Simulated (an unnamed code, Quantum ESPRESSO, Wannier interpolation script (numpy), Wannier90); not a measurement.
# Cr: spin Hall conductivity from Wannier functions, part 2 of 2

Wanted: a Wannier model of Cr with spin–orbit coupling and its spin Hall conductivity.

unnamed code; PBE, plane waves, spinors with spin–orbit coupling; Wannier interpolation.

So far. Step 2 (The state with spin–orbit coupling): The moments are lost. Step 3 (The Wannier set): The run wrote the overlaps, projections and energies for the next step.

## Step 4: Sums over the zone

Level of this step: Wannier interpolation of PBE plane-wave DFT on spinors with spin-orbit coupling, norm-conserving fully relativistic potentials; rigid bands, intrinsic parts; majority spin along the axis (Wannier interpolation script (numpy)).

The spin Berry curvature peaks sharply where spin–orbit coupling splits states near the Fermi energy, so the sum is repeated on finer meshes, and a temperature smooths the occupation step.

A script picks the subspace from the projections, lowers the spread by a short descent, and takes spin and orbital operators from the orthonormalised projections. Pairs of states closer than 0.02 eV are damped in the spin and orbital sums (the key broadening serves the optics alone). Meshes are rounded to multiples of the Wannier mesh, and the results are averaged over the point group, which imposes its zeros and equalities. The tops of the windows are set anew from the energies on the Wannier mesh. Vectors are given as (σ_yz, σ_zx, σ_xy). The axis is that of the majority spin, which the programs print as a positive magnetization (up less down electrons); the magnetic moment of electrons points against their spin, so papers that count along it give the other sign.

Input file berry.in:

```
seed = w
model = projections
fermi_energy = 18.86644
temperature = 300
threads = 2
electrons = 6
meshes = 42 42 42  84 84 84  126 126 126
reduce_mesh = true
outer_window = 10.87 64.75
frozen_window = 10.87 21.87
subspace_iterations = 15
spread_steps = 150
start = atomic
broadening = 0.1
bands_file = bands.tsv
path = 0 0 0  0.5 -0.5 0.5  -0 0 0.5  0 0 0  0.25 0.25 0.25  0.5 -0.5 0.5
check_window = 1.5
```

Started as:

```sh
> python berry.py berry.in
```

The log of the run:

```text
Wannier interpolation of Berry-phase quantities

 bands 44, functions 18, k-points 343 (7 7 7), neighbours 12
 states in the outer window: 28 to 34; frozen: 10 to 12
 subspace: Omega_I = 11.9812 A^2 after 15 iterations; least singular value of the projections 2.95e-02; spread descent 16 steps; share on the trial orbitals 0.9906
 total spread 19.3620 A^2
   n      centre (A)                     spread (A^2)
   1    0.0000    0.0000    0.0000     1.5502
   2    0.0000    0.0000    0.0000     1.5502
   3    0.0000    0.0000    0.0000     1.7691
   4    0.0000    0.0000    0.0000     1.7691
   5    0.0000    0.0000    0.0000     1.7691
   6    0.0000    0.0000    0.0000     1.7691
[...]
sums are averaged over 96 operations of the point group (48 with time reversal)
 Fermi level of the model for 6 electrons at 300 K: 18.8299 eV (-37 meV from the typed one)

 bands on the path within 1.5 eV of the Fermi level: miss against the run's own, r.m.s. 7.1 meV, largest 37 meV (804 levels)
 model ready after 10 s

 anomalous Hall conductivity at the Fermi level (S/cm)
   mesh            T = 0: yz          zx          xy    |  T: yz          zx          xy       seconds   points summed
   42   42   42          0.0         0.0         0.0  |         0.0         0.0         0.0      16.9     74088
   84   84   84          0.0         0.0         0.0  |         0.0         0.0         0.0       5.8     24696
  126  126  126          0.0         0.0         0.0  |         0.0         0.0         0.0      15.4     66885
 mesh 42 42 42: spin Hall z:xy x:yz y:zx    -162.4    -162.4    -162.4; orbital    4773.6    4773.6    4773.6; Nernst   0.000   0.000   0.000
 mesh 84 84 84: spin Hall z:xy x:yz y:zx    -159.7    -159.7    -159.7; orbital    4774.3    4774.3    4774.3; Nernst   0.000   0.000   0.000
 mesh 126 126 126: spin Hall z:xy x:yz y:zx    -160.2    -160.2    -160.2; orbital    4774.8    4774.8    4774.8; Nernst   0.000   0.000   0.000
 largest part removed by the averaging on the shifted mesh 42 42 42 (noise of model and mesh): ahc 0, shc 7, ohc 36

 at the Fermi level, T = 300 K: states below 6.000, density of states 0.682 /eV a cell
[...]
plasma energies xx yy zz (eV):    6.613    6.613    6.613
[...]
spin Hall conductivity ((hbar/e) S/cm); rows current, columns field
   x         0.0        0.0        0.0
             0.0        0.0     -160.2
             0.0      160.2        0.0
   y         0.0        0.0      160.2
             0.0        0.0        0.0
          -160.2        0.0        0.0
   z         0.0     -160.2        0.0
           160.2        0.0        0.0
             0.0        0.0        0.0
 orbital (atom-centred) Hall conductivity ((hbar/e) S/cm); rows current, columns field
   x         0.0        0.0        0.0
             0.0        0.0     4774.8
             0.0    -4774.8        0.0
   y         0.0        0.0    -4774.8
             0.0        0.0        0.0
          4774.8        0.0        0.0
   z         0.0     4774.8        0.0
         -4774.8        0.0        0.0
             0.0        0.0        0.0
[...]
done after 48 s
```

The job ended after 49 s (2 threads of Arm Neoverse V2, shared host; peak memory 0.63 GiB).

Counting electrons on the dense mesh moves the Fermi energy by -37 meV from the typed one; the mesh and smearing of the self-consistent run and the miss of the model all enter. All sums of the script use the moved value.

The model follows the run's bands within 1.5 eV of the Fermi energy to 7.1 meV r.m.s. and 37 meV at worst, inside the 50 and 400 meV that were set as limits.

Wannier model against the run's bands. Electronic bands along the path, in eV, zero at the Fermi level of the self-consistent run; # counts the bands kept:

```csv
point,#3,#4,#5,#6,#7,#8,#9,#10
Γ,-0.93,-0.93,-0.93,-0.93,-0.88,-0.88,1.06,1.06
0.53 of the way,-2.02,-2.02,-0.31,-0.31,-0.27,-0.27,0.79,0.79
H,-4.16,-4.16,2.30,2.30,2.30,2.30,2.37,2.37
0.47 of the way,-2.93,-2.93,-0.29,-0.29,0.42,0.42,2.49,2.49
N,-2.39,-2.39,0.89,0.89,1.06,1.06,1.38,1.38
0.53 of the way,-1.62,-1.62,-1.23,-1.23,0.50,0.50,0.74,0.74
Γ,-0.93,-0.93,-0.93,-0.93,-0.88,-0.88,1.06,1.06
0.53 of the way,-2.09,-2.09,-2.09,-2.09,1.09,1.09,1.13,1.13
P,-2.34,-2.34,-2.34,-2.34,1.44,1.44,1.44,1.44
0.47 of the way,-2.47,-2.47,-2.24,-2.24,1.37,1.37,1.40,1.40
H,-4.16,-4.16,2.30,2.30,2.30,2.30,2.37,2.37
```

The same for DFT:

```csv
point,#3,#4,#5,#6,#7,#8,#9,#10
Γ,-0.93,-0.93,-0.93,-0.93,-0.88,-0.88,1.06,1.06
H,-4.17,-4.17,2.31,2.31,2.31,2.31,2.38,2.38
N,-2.39,-2.39,0.91,0.91,1.06,1.06,1.40,1.40
Γ,-0.93,-0.93,-0.93,-0.93,-0.88,-0.88,1.06,1.06
P,-2.30,-2.30,-2.30,-2.30,1.45,1.45,1.45,1.45
H,-4.17,-4.17,2.31,2.31,2.31,2.31,2.38,2.38
```

On the meshes from coarse to fine the spin Hall component z:xy at 300 K reads -162, -160 and -160 (hbar/e) S/cm. The last step changes it by under 1 %, so at the Fermi energy the sum has settled for this model.

T = 300 K, mesh [126, 126, 126]. Spin Hall conductivity, z:xy = x:yz = y:zx against shift of the Fermi energy, zero at the neutral filling:

```csv
shift of the Fermi energy (eV),"spin Hall conductivity, z:xy = x:yz = y:zx ((hbar/e) S/cm)"
-1.50,-312
-1.40,-142
-1.30,-83.8
-1.20,-65.7
-1.10,-68.5
-1.00,-118
-0.90,-253
-0.80,-212
-0.65,-255
-0.55,-241
-0.45,-223
-0.35,-208
-0.25,-196
-0.15,-178
-0.05,-165
0.00,-160
0.05,-156
0.15,-148
0.25,-142
0.35,-134
0.45,-127
0.55,-120
0.65,-110
0.80,-101
0.90,-57.6
1.00,159
1.10,211
1.20,363
1.30,314
1.40,65.4
1.50,73.2
```

Lorentzian half width 0.1 eV; sound only where both levels lie in the frozen window. Table of interband conductivity, Re xx = Re yy = Re zz by photon energy:

photon energy (eV), interband conductivity, Re xx = Re yy = Re zz (S/cm) and a bar:
```
   0.0000       1219 
   0.2500       1307 
   0.5000       2061 ##
   0.7500       3393 #####
   1.0000       5395 #########
   1.2500       7396 #############
   1.5000       8290 ###############
   1.7500      10243 ###################
   2.0000      11287 ######################
   2.2500      11455 ######################
   2.5000      13106 #########################
   2.7500      14189 ############################
   3.0000      15264 ##############################
   3.2500      14478 ############################
   3.5000      11855 #######################
   3.7500      10788 ####################
   4.0000       8890 ################
   4.2500       6999 ############
   4.5000       5323 #########
   4.7500       4320 #######
   5.0000       3914 ######
   5.2500       3300 ####
   5.5000       2822 ###
   5.7500       2616 ###
   6.0000       2598 ###
```

## Step 5: A changed input

One choice of the model is changed to see whether the results hang on it: a narrow outer window.

Changes to berry.in since step 4:

```diff
@@ -6,5 +6,4 @@
 electrons = 6
-meshes = 42 42 42  84 84 84  126 126 126
+meshes = 42 42 42  84 84 84
 reduce_mesh = true
-outer_window = 10.87 64.75
 frozen_window = 10.87 21.87
@@ -14,2 +13,3 @@
 broadening = 0.1
+outer_window = 10.87 42.57
 bands_file = bands.tsv
```

Started as:

```sh
> python berry.py berry.in
```

The log of the run:

```text
Wannier interpolation of Berry-phase quantities

 bands 44, functions 18, k-points 343 (7 7 7), neighbours 12
 states in the outer window: 18 to 20; frozen: 10 to 12
 subspace: Omega_I = 17.6749 A^2 after 15 iterations; least singular value of the projections 6.17e-13; spread descent 150 steps; share on the trial orbitals 0.9766
 total spread 41.5183 A^2
   n      centre (A)                     spread (A^2)
   1   -0.0012    0.0013    0.0000     4.0965
   2    0.0015   -0.0017    0.0000     4.1073
   3    0.0005    0.0001   -0.0002     4.9017
   4   -0.0004   -0.0010    0.0003     4.9848
   5   -0.0004   -0.0046    0.0002     4.4954
   6   -0.0004   -0.0006    0.0011     4.5629
[...]
sums are averaged over 96 operations of the point group (48 with time reversal)
 Fermi level of the model for 6 electrons at 300 K: 18.8379 eV (-29 meV from the typed one)

 bands on the path within 1.5 eV of the Fermi level: miss against the run's own, r.m.s. 85.3 meV, largest 639 meV (800 levels)
 model ready after 22 s

 anomalous Hall conductivity at the Fermi level (S/cm)
   mesh            T = 0: yz          zx          xy    |  T: yz          zx          xy       seconds   points summed
   42   42   42          0.0         0.0         0.0  |         0.0         0.0         0.0      17.0     74088
   84   84   84          0.0         0.0         0.0  |         0.0         0.0         0.0       5.7     24696
 mesh 42 42 42: spin Hall z:xy x:yz y:zx    -122.4    -122.4    -122.4; orbital    4586.7    4586.7    4586.7; Nernst   0.000   0.000   0.000
 mesh 84 84 84: spin Hall z:xy x:yz y:zx     -69.8     -69.8     -69.8; orbital    4576.6    4576.6    4576.6; Nernst   0.000   0.000   0.000
 largest part removed by the averaging on the shifted mesh 42 42 42 (noise of model and mesh): ahc 13, shc 171, ohc 150

 at the Fermi level, T = 300 K: states below 6.002, density of states 0.694 /eV a cell
[...]
plasma energies xx yy zz (eV):    6.619    6.619    6.619
[...]
spin Hall conductivity ((hbar/e) S/cm); rows current, columns field
   x         0.0        0.0        0.0
             0.0        0.0      -69.8
             0.0       69.8        0.0
   y         0.0        0.0       69.8
             0.0        0.0        0.0
           -69.8        0.0        0.0
   z         0.0      -69.8        0.0
            69.8        0.0        0.0
             0.0        0.0        0.0
 orbital (atom-centred) Hall conductivity ((hbar/e) S/cm); rows current, columns field
   x         0.0        0.0        0.0
             0.0        0.0     4576.6
             0.0    -4576.6        0.0
   y         0.0        0.0    -4576.6
             0.0        0.0        0.0
          4576.6        0.0        0.0
   z         0.0     4576.6        0.0
         -4576.6        0.0        0.0
             0.0        0.0        0.0
[...]
done after 45 s
```

The job ended after 45 s (2 threads; peak memory 0.63 GiB).

This step gave:

| Quantity | Value |
| --- | --- |
| gauge-invariant spread | 17.67 Å² |
| miss along the path near the Fermi energy, r.m.s. | 0.08530 eV |
| miss along the path near the Fermi energy, largest | 0.6390 eV |
| total spread | 41.52 Å² |

The miss along the path goes from 7.1 to 85 meV r.m.s. That is beyond the limits, so its sums don't count.

## Step 6: A variant

One choice of the model is changed to see whether the results hang on it: no averaging over the point group.

Changes to berry.in since step 5:

```diff
@@ -6,4 +6,4 @@
 electrons = 6
-meshes = 42 42 42  84 84 84
-reduce_mesh = true
+meshes = 42 42 42
+outer_window = 10.87 64.75
 frozen_window = 10.87 21.87
@@ -13,3 +13,4 @@
 broadening = 0.1
-outer_window = 10.87 42.57
+symmetrise = false
+reduce_mesh = false
 bands_file = bands.tsv
```

Started as:

```sh
> python berry.py berry.in
```

The log of the run:

```text
Wannier interpolation of Berry-phase quantities

 bands 44, functions 18, k-points 343 (7 7 7), neighbours 12
 states in the outer window: 28 to 34; frozen: 10 to 12
 subspace: Omega_I = 11.9812 A^2 after 15 iterations; least singular value of the projections 2.95e-02; spread descent 16 steps; share on the trial orbitals 0.9906
 total spread 19.3620 A^2
   n      centre (A)                     spread (A^2)
   1    0.0000    0.0000    0.0000     1.5502
   2    0.0000    0.0000    0.0000     1.5502
   3    0.0000    0.0000    0.0000     1.7691
   4    0.0000    0.0000    0.0000     1.7691
   5    0.0000    0.0000    0.0000     1.7691
   6    0.0000    0.0000    0.0000     1.7691
[...]
sums are averaged over 1 operations of the point group (0 with time reversal)
 Fermi level of the model for 6 electrons at 300 K: 18.8298 eV (-37 meV from the typed one)

 bands on the path within 1.5 eV of the Fermi level: miss against the run's own, r.m.s. 7.1 meV, largest 37 meV (804 levels)
 model ready after 16 s

 anomalous Hall conductivity at the Fermi level (S/cm)
   mesh            T = 0: yz          zx          xy    |  T: yz          zx          xy       seconds   points summed
   42   42   42          0.0        -0.1         0.0  |         0.0         0.0         0.0      17.1     74088
 mesh 42 42 42: spin Hall z:xy x:yz y:zx    -165.7    -165.8    -155.7; orbital    4767.6    4778.0    4775.0; Nernst   0.000   0.000   0.000
 largest part removed by the averaging on the shifted mesh 42 42 42 (noise of model and mesh): ahc 0, shc 0, ohc 0

 at the Fermi level, T = 300 K: states below 6.000, density of states 0.705 /eV a cell
[...]
plasma energies xx yy zz (eV):    6.709    6.931    6.953
[...]
spin Hall conductivity ((hbar/e) S/cm); rows current, columns field
   x         0.0       -0.2        0.0
             0.3       -0.2     -165.8
             0.0      163.8        0.2
   y         0.0        1.7      167.1
            -1.4        0.0        0.1
          -155.7       -0.1        0.0
   z         0.0     -165.7       -1.5
           156.3        0.0       -0.3
             1.2        0.2        0.0
 orbital (atom-centred) Hall conductivity ((hbar/e) S/cm); rows current, columns field
   x        -0.5       -6.3        1.7
            -0.2       -0.4     4778.0
            -0.4    -4777.9        0.3
   y         0.1       -1.8    -4769.7
           -36.7        0.0       -1.2
          4775.0        0.5       -0.2
   z        -0.3     4767.6        1.5
         -4773.0        0.1       -0.1
            35.5        6.0        0.2
[...]
done after 33 s
```

Run time: 33 s. Hardware: 2 threads; peak memory 0.63 GiB; 59 s of CPU time.

Read from the output:

| Item | Value |
| --- | --- |
| gauge-invariant spread | 11.98 Å² |
| miss along the path near the Fermi energy, r.m.s. | 0.007146 eV |
| miss along the path near the Fermi energy, largest | 0.03713 eV |
| total spread | 19.36 Å² |

On the same mesh the spin Hall value goes from -162 to -166 (hbar/e) S/cm, a change of 2.2 %, so on this mesh it hardly hangs on this choice.

## Step 7: By hand

The volume an atom is 11.99 Å³, and its cube root, d = 2.29 Å, serves as a length scale. One conductance quantum over that length gives (e²/h)/d = 3.874×10⁻⁵ S / 2.29×10⁻⁸ cm = 1692 S/cm. The computed -160 (ħ/e) × S/cm is -0.09 of that. For a sample with a resistivity of 50 μΩ cm (σ = 2×10⁴ S/cm, a value assumed for the example) the spin Hall angle, θ = (2e/ħ) σ_s/σ, would be 2 × -160/20000 = -1.6 %; authors who leave out the factor 2 quote half of that.

## Step 8: Results

* state: non-magnetic
* spin Hall conductivity z:xy (spin:current,field) at 300 K: -160 (hbar/e) S/cm
* Wannier functions: 18, miss along the path 7.1 meV r.m.s. near the Fermi energy

What this shows: The spin Hall conductivity z:xy is -160 (hbar/e) S/cm. Within ±1.0 eV this spin Hall component is largest in size, about -255, with the Fermi energy shifted by -0.65 eV, and it changes sign in that range; away from zero shift the mesh wasn't checked. Along the transition series the intrinsic spin Hall conductivity tends to be negative up to about seven s and d electrons an atom and positive beyond, following the sign of L·S. This crystal has 6, and its sign follows the trend. Only the intrinsic part is computed; wherever there are carriers, scattering adds side-jump and skew parts of either sign. The typed moments were lost or fell under 0.15 μB, so the values are those of a state taken as non-magnetic.

[Logs and program files are shortened in this print: banners, set-up blocks, solver, clock and traceback lines can be left out without a mark of their own.]

[Logs are printed without paths, hosts, clocks, repeated set-up lines and the standing remarks that a program may print on its own settings, such as how far it seeks lower states.]

[Hosts, paths, dates, database ids (printed as entryN), source tags and the programs' standing remarks are cut or masked in the printed files.]

[Where a cell is said to come from a database of computed structures, the database is the Materials Project.]

[Lattice constants of own cells that a recipe calls measured were typed without a cited source.]

[This study's Quantum ESPRESSO runs used version 7.5.]
